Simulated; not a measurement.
# Magnetic state of Sr2CoCl2O2 from several starts

A self-consistent run ends on one state, which hangs on the start. Several orders of Sr2CoCl2O2 are therefore started and their energies compared.

Program: an electronic-structure code. Level of theory: PBEsol with U = 3.5 eV on Co d; plane-wave spin-polarised DFT, collinear, default PAW files, self-consistent single point. Results are calculated unless marked as measured.

### Step 1. Set-up

Symmetry: I4/mmm, No. 139, tetragonal system. The conventional cell has a = 4.040 Å, b = 4.040 Å, c = 15.251 Å, α = 90.00°, β = 90.00°, γ = 90.00°. Nearest to Sr lie 4 O at 2.60 Å and 5 Cl at 3.06 to 3.24 Å and 1 Sr at 3.28 Å. Nearest to Co lie 4 O at 2.02 Å and 2 Cl at 2.74 Å. Cl has 1 Co at 2.74 Å and 5 Sr at 3.06 to 3.24 Å nearest. O has 2 Co at 2.02 Å and 4 Sr at 2.60 Å nearest. Farther neighbours and most contacts between anions are not listed.

### Step 2. Order 1, typed as ferro +

The first start has every moment pointing the same way.

input.yaml reads:

```yaml
crystal:
  lattice:
    - [-2.0200396031, 2.0200396031, 7.625490793]
    - [2.0200396031, -2.0200396031, 7.625490793]
    - [2.0200396031, 2.0200396031, -7.625490793]
  atoms:
    - { symbol: Sr, position: [0.39250287, 0.39250287, 0.0] }
    - { symbol: Sr, position: [0.60749713, 0.60749713, 0.0] }
    - { symbol: Co, position: [0.0, 0.0, 0.0], spin: 3.0 }
    - { symbol: Cl, position: [0.82020383, 0.82020383, 0.0] }
    - { symbol: Cl, position: [0.17979617, 0.17979617, 0.0] }
    - { symbol: O, position: [0.0, 0.5, 0.5] }
    - { symbol: O, position: [0.5, 0.0, 0.5] }
magnetization:
  spin_polarized: true
kpoints:
  mp_grid: { grid: [10, 10, 10] }
hamiltonian:
  xc: pbesol
  hubbard:
    sites: [{ species: Co, l: d, u_eff: 3.5 }]
    projectors: ortho-atomic
scf:
  occupations: { method: fermi_dirac, width: 0.1 }
checkpoint:
  write: ground.run
  compress: false
  write_wavefunctions: false
  write_every: 100000
```

Started as:

```
$ dft run input.yaml --threads 4 --pin off --max-ram 8192MiB --backend cpu --events-out ev --progress --plain --runs-dir out
```

Numbers of over 12 decimals in the logs are rounded to 6 here.

The program printed:

```text
basis.fft_grid_basis auto: the FFT boxes are laid along the combinations [[1, 0, 1], [0, 1, 1], [0, 0, 1]] of the cell's own vectors, 4.040, 4.040 and 8.143 Å long. The dense box has 30×30×60 points. Along the cell's own vectors, as sized, it would have 60×60×60, 4.00 times as many. Of the 16 symmetry operations that the crystal satisfies within crystal.symmetry.tolerance (time reversal apart; of a slab, those that k [...]
Engine: dft, x86_64-unknown-linux-gnu
Pseudopotentials: kind: paw
Pseudopotential: Sr, paw, valence charge 10, recommended cutoff 420 eV (normal), Sr.paw
Pseudopotential: Co, paw, valence charge 17, recommended cutoff 420 eV (normal), Co.paw
Pseudopotential: Cl, paw, valence charge 7, recommended cutoff 420 eV (normal), Cl.paw
Pseudopotential: O, paw, valence charge 6, recommended cutoff 420 eV (normal), O.paw
Functional definition: PBEsol
  exchange = pbesol_x
  correlation = pbesol_c
Crystal: 7 atoms, lattice volume = 124.465 Å³
Basis set: ecut = 420 eV, 2461 PW (Γ), FFT grids on a1+a3, a2+a3, a3
Bands: 40, of which v1, the nominal top of the filled ones, is band 32 counted from 1 (31 counted from 0)
Symmetry: 16 space group operations
Space group: I4/mmm (ITA 139), of the structure as read, at distance tolerance 5.0e-5 Å
Magnetic group: BNS 139.531 (UNI 1191), of the structure as read, at distance tolerance 5.0e-5 Å
k-points: 102 of 1000
Non-local potential: Sr, projectors of the file, l = 0: 3, l = 1: 2, l = 2: 2
Non-local potential: Co, projectors of the file, l = 0: 3, l = 1: 2, l = 2: 3, l = 3: 1
Non-local potential: Cl, projectors of the file, l = 0: 2, l = 1: 2, l = 2: 2
Non-local potential: O, projectors of the file, l = 0: 2, l = 1: 2, l = 2: 1
PAW form: soft (Blöchl's): semilocal exchange-correlation on the pseudo side does not see the compensation charge
PAW frozen core: Sr, regenerated for the run's functional, and the local potential with it (the file was generated under x = pbe(κ = 0.804, μ = 0.219515), c = pbe(β = 0.066725))
PAW frozen core: Co, regenerated for the run's functional, and the local potential with it (the file was generated under x = pbe(κ = 0.804, μ = 0.219515), c = pbe(β = 0.066725))
PAW frozen core: Cl, regenerated for the run's functional, and the local potential with it (the file was generated under x = pbe(κ = 0.804, μ = 0.219515), c = pbe(β = 0.066725))
PAW frozen core: O, regenerated for the run's functional, and the local potential with it (the file was generated under x = pbe(κ = 0.804, μ = 0.219515), c = pbe(β = 0.066725))
PAW one-centre angular grid: Sr, 110 points (default); XC on 64 Gauss nodes
PAW one-centre angular grid: Co, 590 points (default); XC on 64 Gauss nodes
PAW one-centre angular grid: Cl, 110 points (default); XC on 64 Gauss nodes
PAW one-centre angular grid: O, 110 points (default); XC on 64 Gauss nodes
Initial density: superposition of atomic densities (chi_scale 0.1, normalization cell, long waves kept (reshape's long-wave potential 0.06 eV rms))
Starting moments: Σ|m| = 3 μB on 1 of 7 sites
Initial wavefunctions: pseudopotential atomic-orbital guess
Functional: x = pbesol(κ = 0.804, μ = 0.123457), c = pbesol(β = 0.046)
SCF iter   1: F=—  HF=-15334.424289 eV  |F-HF|=—  |Δ(HF+E_count)|=         —  Δρ=1.98e-1 (↑4.65e-2 ↓1.98e-1)  dr2=8.56e1  dr2_m=8.51e0  M=0.959 μB ∫|m|=0.990 μB  β_m=0.30  ethr=3.10e-3  ⟨swp⟩=8.8  Hψ=42284  notcnv=0
preconditioner: auto → Kerker (q_TF=auto, 2.436 Å⁻¹)  [metal: Δε(μ)=0.001 eV  Ē_g=12.835 eV  σ=0.100 eV  W_gap=0.00  n_scr=32 (ndim 8)  ℏωp=23.8 eV  f_vac=0.000  D(μ)=6.17/eV (n_scr^D=50)]
spin=Collinear: Kerker preconditioning applied to the charge; magnetization (m = ρ↑ − ρ↓) channel mixes plain (no charge-response kernel on spin).
SCF iter   2: F=—  HF=-15330.915731 eV  |F-HF|=—  |Δ(HF+E_count)|=    3.51e0  Δρ=7.25e-2 (↑3.61e-2 ↓7.25e-2)  dr2=1.05e1  dr2_m=5.57e-1  M=2.800 μB ∫|m|=2.881 μB  β_m=1.00  ethr=3.10e-3  ⟨swp⟩=3.2  Hψ=19661  notcnv=0  defer=508
SCF iter   3: F=—  HF=-15329.528087 eV  |F-HF|=—  |Δ(HF+E_count)|=    1.39e0  Δρ=2.40e-2 (↑2.40e-2 ↓1.99e-2)  dr2=4.24e0  dr2_m=3.25e-2  M=2.666 μB ∫|m|=2.734 μB  β_m=0.30  ethr=3.10e-3  ⟨swp⟩=3.4  Hψ=19008  notcnv=0  defer=185
SCF iter   4: F=—  HF=-15329.240043 eV  |F-HF|=—  |Δ(HF+E_count)|=   2.88e-1  Δρ=2.54e-2 (↑1.15e-2 ↓2.54e-2)  dr2=2.37e0  dr2_m=8.97e-2  M=2.521 μB ∫|m|=2.570 μB  β_m=0.30  ethr=3.10e-3  ⟨swp⟩=3.0  Hψ=18587  notcnv=0  defer=410
SCF iter   5: F=—  HF=-15328.929166 eV  |F-HF|=—  |Δ(HF+E_count)|=   3.11e-1  Δρ=1.09e-2 (↑8.91e-3 ↓1.09e-2)  dr2=7.68e-1  dr2_m=3.21e-2  M=2.613 μB ∫|m|=2.676 μB  β_m=1.00  ethr=3.10e-3  ⟨swp⟩=3.6  Hψ=14673  notcnv=0  defer=446
SCF iter   6: F=—  HF=-15328.993659 eV  |F-HF|=—  |Δ(HF+E_count)|=   6.45e-2  Δρ=1.11e-2 (↑6.81e-3 ↓1.11e-2)  dr2=4.35e-1  dr2_m=1.26e-2  M=2.542 μB ∫|m|=2.604 μB  β_m=0.30  ethr=1.22e-3  ⟨swp⟩=3.1  Hψ=12983  notcnv=0  defer=450
SCF iter   7: F=—  HF=-15329.031808 eV  |F-HF|=—  |Δ(HF+E_count)|=   3.81e-2  Δρ=6.09e-3 (↑5.41e-3 ↓6.09e-3)  dr2=1.37e-1  dr2_m=1.14e-2  M=2.555 μB ∫|m|=2.618 μB  β_m=1.00  ethr=6.91e-4  ⟨swp⟩=3.6  Hψ=13792  notcnv=0  defer=453
SCF iter   8: F=—  HF=-15329.115238 eV  |F-HF|=—  |Δ(HF+E_count)|=   8.34e-2  Δρ=4.82e-3 (↑4.82e-3 ↓2.67e-3)  dr2=9.09e-2  dr2_m=3.36e-3  M=2.585 μB ∫|m|=2.637 μB  β_m=1.00  ethr=2.18e-4  ⟨swp⟩=2.8  Hψ=16306  notcnv=0  defer=447
SCF iter   9: F=—  HF=-15329.158702 eV  |F-HF|=—  |Δ(HF+E_count)|=   4.35e-2  Δρ=4.28e-3 (↑4.28e-3 ↓1.73e-3)  dr2=4.31e-2  dr2_m=5.65e-3  M=2.631 μB ∫|m|=2.675 μB  β_m=1.00  ethr=1.44e-4  ⟨swp⟩=1.4  Hψ=8134  notcnv=0  defer=447
SCF iter  10: F=—  HF=-15329.188141 eV  |F-HF|=—  |Δ(HF+E_count)|=   2.94e-2  Δρ=2.86e-3 (↑2.86e-3 ↓1.74e-3)  dr2=4.82e-3  dr2_m=4.36e-3  M=2.676 μB ∫|m|=2.714 μB  β_m=1.00  ethr=6.85e-5  ⟨swp⟩=2.6  Hψ=12173  notcnv=0  defer=446
[...]
spin-set hold released at iteration 14 (site moments contracting): the magnetisation degrees of freedom join the quasi-Newton model from the next iteration; the mixer history was flushed
[...]
SCF iter  18: F=—  HF=-15329.290892 eV  |F-HF|=—  |Δ(HF+E_count)|=   1.04e-3  Δρ=6.17e-4 (↑1.84e-4 ↓6.17e-4)  dr2=2.63e-4  dr2_m=1.14e-4  M=2.956 μB ∫|m|=2.988 μB  β_m=0.79  ethr=4.88e-7  ⟨swp⟩=3.1  Hψ=17664  notcnv=0  defer=376
SCF iter  19: F=—  HF=-15329.290928 eV  |F-HF|=—  |Δ(HF+E_count)|=   3.64e-5  Δρ=1.76e-4 (↑6.12e-5 ↓1.76e-4)  dr2=5.10e-5  dr2_m=6.81e-6  M=2.953 μB ∫|m|=2.985 μB  β_m=0.89  ethr=4.18e-7  ⟨swp⟩=2.1  Hψ=14428  notcnv=0  defer=369
SCF iter  20: F=—  HF=-15329.290929 eV  |F-HF|=—  |Δ(HF+E_count)|=   1.38e-6  Δρ=1.07e-4 (↑1.07e-4 ↓7.72e-5)  dr2=2.21e-5  dr2_m=6.09e-7  M=2.953 μB ∫|m|=2.985 μB  β_m=0.76  ethr=8.09e-8  ⟨swp⟩=2.0  Hψ=12473  notcnv=0  defer=369
SCF iter  21: F=—  HF=-15329.290922 eV  |F-HF|=—  |Δ(HF+E_count)|=   7.48e-6  Δρ=1.81e-5 (↑1.81e-5 ↓1.27e-5)  dr2=7.94e-7  dr2_m=6.43e-8  M=2.953 μB ∫|m|=2.986 μB  β_m=0.88  ethr=3.50e-8  ⟨swp⟩=2.0  Hψ=14290  notcnv=0  defer=369
SCF iter  22: F=—  HF=-15329.290922 eV  |F-HF|=—  |Δ(HF+E_count)|=   2.93e-7  Δρ=1.78e-5 (↑7.05e-6 ↓1.78e-5)  dr2=6.25e-7  dr2_m=6.77e-8  M=2.953 μB ∫|m|=2.986 μB  β_m=0.94  ethr=1.26e-9  ⟨swp⟩=2.0  Hψ=14230  notcnv=0  defer=369
SCF iter  23: F=-15329.290922 eV  HF=-15329.290922 eV  |F-HF|=6.58e-9  |Δ(HF+E_count)|=   1.22e-7  Δρ=5.89e-6 (↑2.61e-6 ↓5.89e-6)  dr2=3.09e-8  dr2_m=1.43e-8  M=2.953 μB ∫|m|=2.986 μB  ethr=1.59e-10  ⟨swp⟩=2.0  Hψ=21913  notcnv=0
SCF 1 converged in 23 iterations: F = -15329.290922 eV  dr2 = 3.09e-8
  greatest PAW one-centre occupation: 1.004 electrons in one spin orbital (limit 2), on the Co atom at site 2 (counted from 0), in its partial waves of l = 1
Symmetry: 4 space group operations
k-points: 282 of 1000
Initial density: read from a saved state, or passed on in memory by an earlier SCF of this step, an earlier step, the calling program or the single point that the run made first
Starting moments: Σ|m| = 3 μB on 1 of 7 sites; this step starts from the density that it was given
Initial wavefunctions: those read from a saved state, or passed on in memory by an earlier step or the calling program
iter 1 solved again at ethr=4.87e-11 eV; its pass at ethr=1.59e-6 eV (dr2=3.07e-8 eV) is discarded
SCF iter   1: F=—  HF=-15329.290922 eV  |F-HF|=—  |Δ(HF+E_count)|=         —  Δρ=5.89e-6 (↑2.64e-6 ↓5.89e-6)  dr2=3.07e-8  dr2_m=1.45e-8  M=2.953 μB ∫|m|=2.986 μB  ethr=4.87e-11  ⟨swp⟩=1.0  Hψ=118669  notcnv=0
preconditioner: auto → Kerker (q_TF=auto, 2.436 Å⁻¹)  [metal: Δε(μ)=0.113 eV  Ē_g=13.178 eV  σ=0.100 eV  W_gap=0.26  n_scr=32 (ndim 8)  ℏωp=23.8 eV  f_vac=0.011  D(μ)=0.31/eV (n_scr^D=0)]
spin=Collinear: Kerker preconditioning applied to the charge; magnetization (m = ρ↑ − ρ↓) channel mixes plain (no charge-response kernel on spin).
SCF iter   2: F=—  HF=-15329.290922 eV  |F-HF|=—  |Δ(HF+E_count)|=   3.94e-8  Δρ=3.20e-6 (↑3.19e-6 ↓3.20e-6)  dr2=5.10e-8  dr2_m=1.92e-9  M=2.953 μB ∫|m|=2.986 μB  ethr=1.59e-10  ⟨swp⟩=2.0  Hψ=95402  notcnv=0
SCF iter   3: F=-15329.290922 eV  HF=-15329.290922 eV  |F-HF|=3.98e-9  |Δ(HF+E_count)|=   4.95e-8  Δρ=9.08e-7 (↑7.11e-7 ↓9.08e-7)  dr2=4.32e-9  dr2_m=7.64e-11  M=2.953 μB ∫|m|=2.986 μB  ethr=1.07e-10  ⟨swp⟩=1.0  Hψ=60249  notcnv=0
an SCF along what the orbitals of the run's state read of its open shells (or to have them read: on a GPU, or by another smearing), with 12 of the crystal's symmetry operations given up (282 k-points in place of 102), reached no lower state that the run goes on to. This is no proof of a minimum
SCF converged after 23 iterations
Magnetization: 2.9530 μB (32.9765 up, 30.0235 down)
Absolute magnetization: 2.9854 μB (∫|ρ↑−ρ↓|, with the PAW one-centre terms)
Spin contamination: 0.0094 ħ² per cell (⟨S²⟩ above its minimum at these occupations)
Per-site moments (μB) at R_I (Å): [(-0.000194869, 1.073159), (-0.000194869, 1.073159), (2.455321, 0.833266), (0.024543, 1.131103), (0.024543, 1.131103), (0.102165, 0.833266), (0.102165, 0.833266)]
Free energy (F): -15329.290922 eV
Harris-Foulkes:  -15329.290922 eV  (|F-HF|=6.58e-9)
Internal energy: -15329.280802 eV  (E = F + TS)
E sigma→0 (E₀):  -15329.285862 eV
Entropy (-TS):   -0.010120 eV (-1.446 meV/atom)
Fermi energy:    9.796233 eV
--- Per-component energies (eV) ---
  E_band       = -562.327594
  E_kinetic    = 1607.682898
  E_local      = -8127.196275  (includes V_loc(G=0)·N_el)
  E_nonlocal   = 1027.120904
  E_hartree    = 3268.361675
  E_xc         = -858.060111
  E_vxc        = -956.480278  (∫ρ·V_xc dr)
  E_hubbard    = 0.721460  (on-site DFT+U / exact-exchange correction)
  E_vhub       = -11.440777  (the Hubbard potential's part of the band-sum identity)
  E_paw        = -8362.415342  (= ΣΔE_a)
  E_vpaw       = -638.729066  (= ΣTr[D̂ρ^β])
  E_aug_tail   = 0.005183  (compensation charges beyond the density's cutoff)
  E_ewald      = -3886.185748
  E_core_change = 0.684554  (= ΣΔE_core)
  E_smearing   = -0.010120  (= −TS)
  E_closure    = -0.000000  (closes the sum)
  Σ components = -15329.290922   (vs F -15329.290922, Δ=0.00e0)
Occupation matrices written to <dir>
```

It took 99 s on 4 threads of AMD EPYC 9R14 (Zen 4), shared host; peak memory 5.8 GiB.

Reading the cycles: dr2 is the Hartree energy of the density residual (eV), the measure of convergence; HF is the Harris–Foulkes estimate of the energy, which meets the free energy F at convergence.

Site moment by atom:

| atom | site moment (μB) |
| --- | --- |
| Sr1 | 0.00 |
| Sr2 | 0.00 |
| Co3 | 2.46 |
| Cl4 | 0.02 |
| Cl5 | 0.02 |
| O6 | 0.10 |
| O7 | 0.10 |

The run ends ferromagnetic, with moments up to 2.46 μB.

### Step 3. Run 2 (antiferro q=(0,0,1/2) +−)

Wavevectors q are in fractions of the reciprocal vectors of the first cell as typed.

Opposed moments come next; the k mesh has the same density, so that energies compare.

To compare like with like, the orbital state of the lowest run so far is carried over.

The cell is doubled to 14 atoms to hold this order.

input.yaml reads:

```yaml
crystal:
  lattice:
    - [-2.0200396031, 2.0200396031, 7.625490793]
    - [2.0200396031, -2.0200396031, 7.625490793]
    - [4.0400792062, 4.0400792062, -15.250981586]
  atoms:
    - { symbol: Sr, position: [0.39250287, 0.39250287, 0.0] }
    - { symbol: Sr, position: [0.39250287, 0.39250287, 0.5] }
    - { symbol: Sr, position: [0.60749713, 0.60749713, 0.0] }
    - { symbol: Sr, position: [0.60749713, 0.60749713, 0.5] }
    - { symbol: Co, position: [0.0, 0.0, 0.0], spin: 3.0 }
    - { symbol: Co, position: [0.0, 0.0, 0.5], spin: -3.0 }
    - { symbol: Cl, position: [0.82020383, 0.82020383, 0.0] }
    - { symbol: Cl, position: [0.82020383, 0.82020383, 0.5] }
    - { symbol: Cl, position: [0.17979617, 0.17979617, 0.0] }
    - { symbol: Cl, position: [0.17979617, 0.17979617, 0.5] }
    - { symbol: O, position: [0.0, 0.5, 0.25] }
    - { symbol: O, position: [0.0, 0.5, 0.75] }
    - { symbol: O, position: [0.5, 0.0, 0.25] }
    - { symbol: O, position: [0.5, 0.0, 0.75] }
magnetization:
  spin_polarized: true
kpoints:
  mp_grid: { grid: [10, 10, 5] }
hamiltonian:
  xc: pbesol
  hubbard:
    occupation_matrices:
      a2_more:
        matrix:
          - [0.984, 0.0, 0.0, 0.0, 0.0]
          - [0.0, 0.9954, 0.0, 0.0, 0.0]
          - [0.0, 0.0, 0.9954, 0.0, 0.0]
          - [0.0, 0.0, 0.0, 0.9879, 0.0]
          - [0.0, 0.0, 0.0, 0.0, 0.998]
      a2_less:
        matrix:
          - [0.0756, 0.0, 0.0, 0.0, 0.0]
          - [0.0, 0.9889, 0.0, 0.0, 0.0]
          - [0.0, 0.0, 0.9889, 0.0, 0.0]
          - [0.0, 0.0, 0.0, 0.2261, 0.0]
          - [0.0, 0.0, 0.0, 0.0, 0.1216]
    sites:
      - { site: 4, l: d, u_eff: 3.5, starting_ns: [{ spin: up, occupation_matrix: a2_more }, { spin: down, occupation_matrix: a2_less }] }
      - { site: 5, l: d, u_eff: 3.5, starting_ns: [{ spin: up, occupation_matrix: a2_less }, { spin: down, occupation_matrix: a2_more }] }
    projectors: ortho-atomic
scf:
  occupations: { method: fermi_dirac, width: 0.1 }
  lower_state_search: "off"
checkpoint:
  write: ground.run
  compress: false
  write_wavefunctions: false
  write_every: 100000
```

The program printed:

```text
[...]
Crystal: 14 atoms, lattice volume = 248.930 Å³
Basis set: ecut = 420 eV, 4899 PW (Γ), FFT grids on a1+a2+a3, a2, −a1+a2
Bands: 80, of which v1, the nominal top of the filled ones, is band 63 counted from 1 (62 counted from 0)
Symmetry: 8 space group operations
[...]
k-points: 93 of 500
[...]
Starting moments: Σ|m| = 6 μB on 2 of 14 sites
Starting magnetic order: antiferromagnet; a translation exchanges its spin sublattices: spin-degenerate at every k-point
[...]
SCF iter   1: F=—  HF=-30669.090126 eV  |F-HF|=—  |Δ(HF+E_count)|=         —  Δρ=1.16e-1 (↑1.16e-1 ↓1.16e-1)  dr2=1.24e2  dr2_m=9.49e0  M=0.000 μB ∫|m|=2.952 μB  β_m=0.30  ethr=3.10e-3  ⟨swp⟩=8.7  Hψ=36756  notcnv=0  defer=326
[...]
SCF iter   2: F=—  HF=-30662.947639 eV  |F-HF|=—  |Δ(HF+E_count)|=    6.14e0  Δρ=4.81e-2 (↑4.81e-2 ↓4.81e-2)  dr2=1.55e1  dr2_m=1.42e0  M=0.000 μB ∫|m|=5.581 μB  β_m=1.00  ethr=3.10e-3  ⟨swp⟩=3.4  Hψ=17090  notcnv=0  defer=780
[...]
spin=Collinear: Resta preconditioning applied to the charge; magnetization (m = ρ↑ − ρ↓) channel mixes plain (no charge-response kernel on spin).
SCF iter   3: F=—  HF=-30659.987037 eV  |F-HF|=—  |Δ(HF+E_count)|=    2.96e0  Δρ=2.04e-2 (↑2.04e-2 ↓2.04e-2)  dr2=5.59e0  dr2_m=3.36e-3  M=0.000 μB ∫|m|=5.548 μB  β_m=1.00  ethr=3.10e-3  ⟨swp⟩=3.6  Hψ=16462  notcnv=0  defer=637
[...]
SCF iter  10: F=—  HF=-30658.823316 eV  |F-HF|=—  |Δ(HF+E_count)|=   5.66e-3  Δρ=1.04e-4 (↑1.04e-4 ↓1.04e-4)  dr2=8.78e-5  dr2_m=1.56e-6  M=0.000 μB ∫|m|=5.494 μB  β_m=0.30  ethr=1.89e-7  ⟨swp⟩=2.0  Hψ=12539  notcnv=0  defer=760
[...]
spin-set hold released at iteration 10 (settled: charge residual and site-moment steps within their bounds): the magnetisation degrees of freedom join the quasi-Newton model from the next iteration; the mixer history was flushed
SCF iter  11: F=—  HF=-30658.825830 eV  |F-HF|=—  |Δ(HF+E_count)|=   2.51e-3  Δρ=8.04e-5 (↑8.04e-5 ↓8.04e-5)  dr2=4.38e-5  dr2_m=2.23e-6  M=0.000 μB ∫|m|=5.495 μB  β_m=0.65  ethr=6.97e-8  ⟨swp⟩=2.0  Hψ=13228  notcnv=0  defer=760
[...]
SCF iter  17: F=-30658.828697 eV  HF=-30658.828697 eV  |F-HF|=1.36e-9  |Δ(HF+E_count)|=   2.23e-8  Δρ=3.89e-7 (↑3.89e-7 ↓3.89e-7)  dr2=1.40e-9  dr2_m=8.27e-12  M=0.000 μB ∫|m|=5.496 μB  ethr=6.69e-11  ⟨swp⟩=1.0  Hψ=20351  notcnv=0
SCF 1 converged in 17 iterations: F = -30658.828697 eV  dr2 = 1.40e-9
[...]
SCF converged after 17 iterations
an eigenvalue changed by more than its tolerance at an iteration that met the thresholds in force, so the SCF went on 1 time: the last check found none over its tolerance
Magnetization: 0.0000 μB (63.0000 up, 63.0000 down)
Absolute magnetization: 5.4966 μB (∫|ρ↑−ρ↓|, with the PAW one-centre terms)
[...]
Per-site moments (μB) at R_I (Å): [(0.000600182, 1.073159), (-0.000600182, 1.073159), (0.000600182, 1.073159), (-0.000600182, 1.073159), (2.405837, 0.833266), (-2.405837, 0.833266), (0.022491, 1.131103), (-0.022491, 1.131103), (0.022491, 1.131103), (-0.022491, 1.131103), (1.7768528000956898e-16, 0.833266), (-1.6761427947268893e-16, 0.833266), (-1.3286292156991174e-16, 0.833266), (1.3789019214887545e-16, 0.833266)]
Free energy (F): -30658.828697 eV
[...]
Internal energy: -30658.828682 eV  (E = F + TS)
E sigma→0 (E₀):  -30658.828689 eV
Entropy (-TS):   -0.000015 eV (-0.001 meV/atom)
Fermi energy:    9.468346 eV
[...]
--- Specified on-site occupations, and those of the state reported ---
  electrons in the specified blocks: 14.7236 specified, 14.7778 found
  site 4 (l=d) ↓: largest change of an orbital's occupation 0.0561; electrons 2.4011 specified, 2.4329 found; spectral distance 0.0619
  site 5 (l=d) ↑: largest change of an orbital's occupation 0.0561; electrons 2.4011 specified, 2.4329 found; spectral distance 0.0619
[...]
Occupation matrices written to <dir>
```

Wall time 34 s (4 threads); peak memory 2.8 GiB; 2.2 min of CPU time.

Site moment by atom:

| atom | site moment (μB) |
| --- | --- |
| Sr1 | 0.00 |
| Sr2 | 0.00 |
| Sr3 | 0.00 |
| Sr4 | 0.00 |
| Co5 | 2.41 |
| Co6 | -2.41 |
| Cl7 | 0.02 |
| Cl8 | -0.02 |
| Cl9 | 0.02 |
| Cl10 | -0.02 |
| O11 | 0.00 |
| O12 | 0.00 |
| O13 | 0.00 |
| O14 | 0.00 |

The run ends antiferromagnetic, with moments up to 2.41 μB, 17.6 meV an atom below the first run in free energy.

[end of part 1 of 2]

[Logs and program files are shortened in this print: banners, set-up blocks, solver, clock and traceback lines can be left out without a mark of their own.]

[Logs are printed without paths, hosts, clocks, repeated set-up lines and the standing remarks that a program may print on its own settings, such as how far it seeks lower states.]

[Hosts, paths, dates, database ids (printed as entryN), source tags and the programs' standing remarks are cut or masked in the printed files.]

[Where a cell is said to come from a database of computed structures, the database is the Materials Project.]
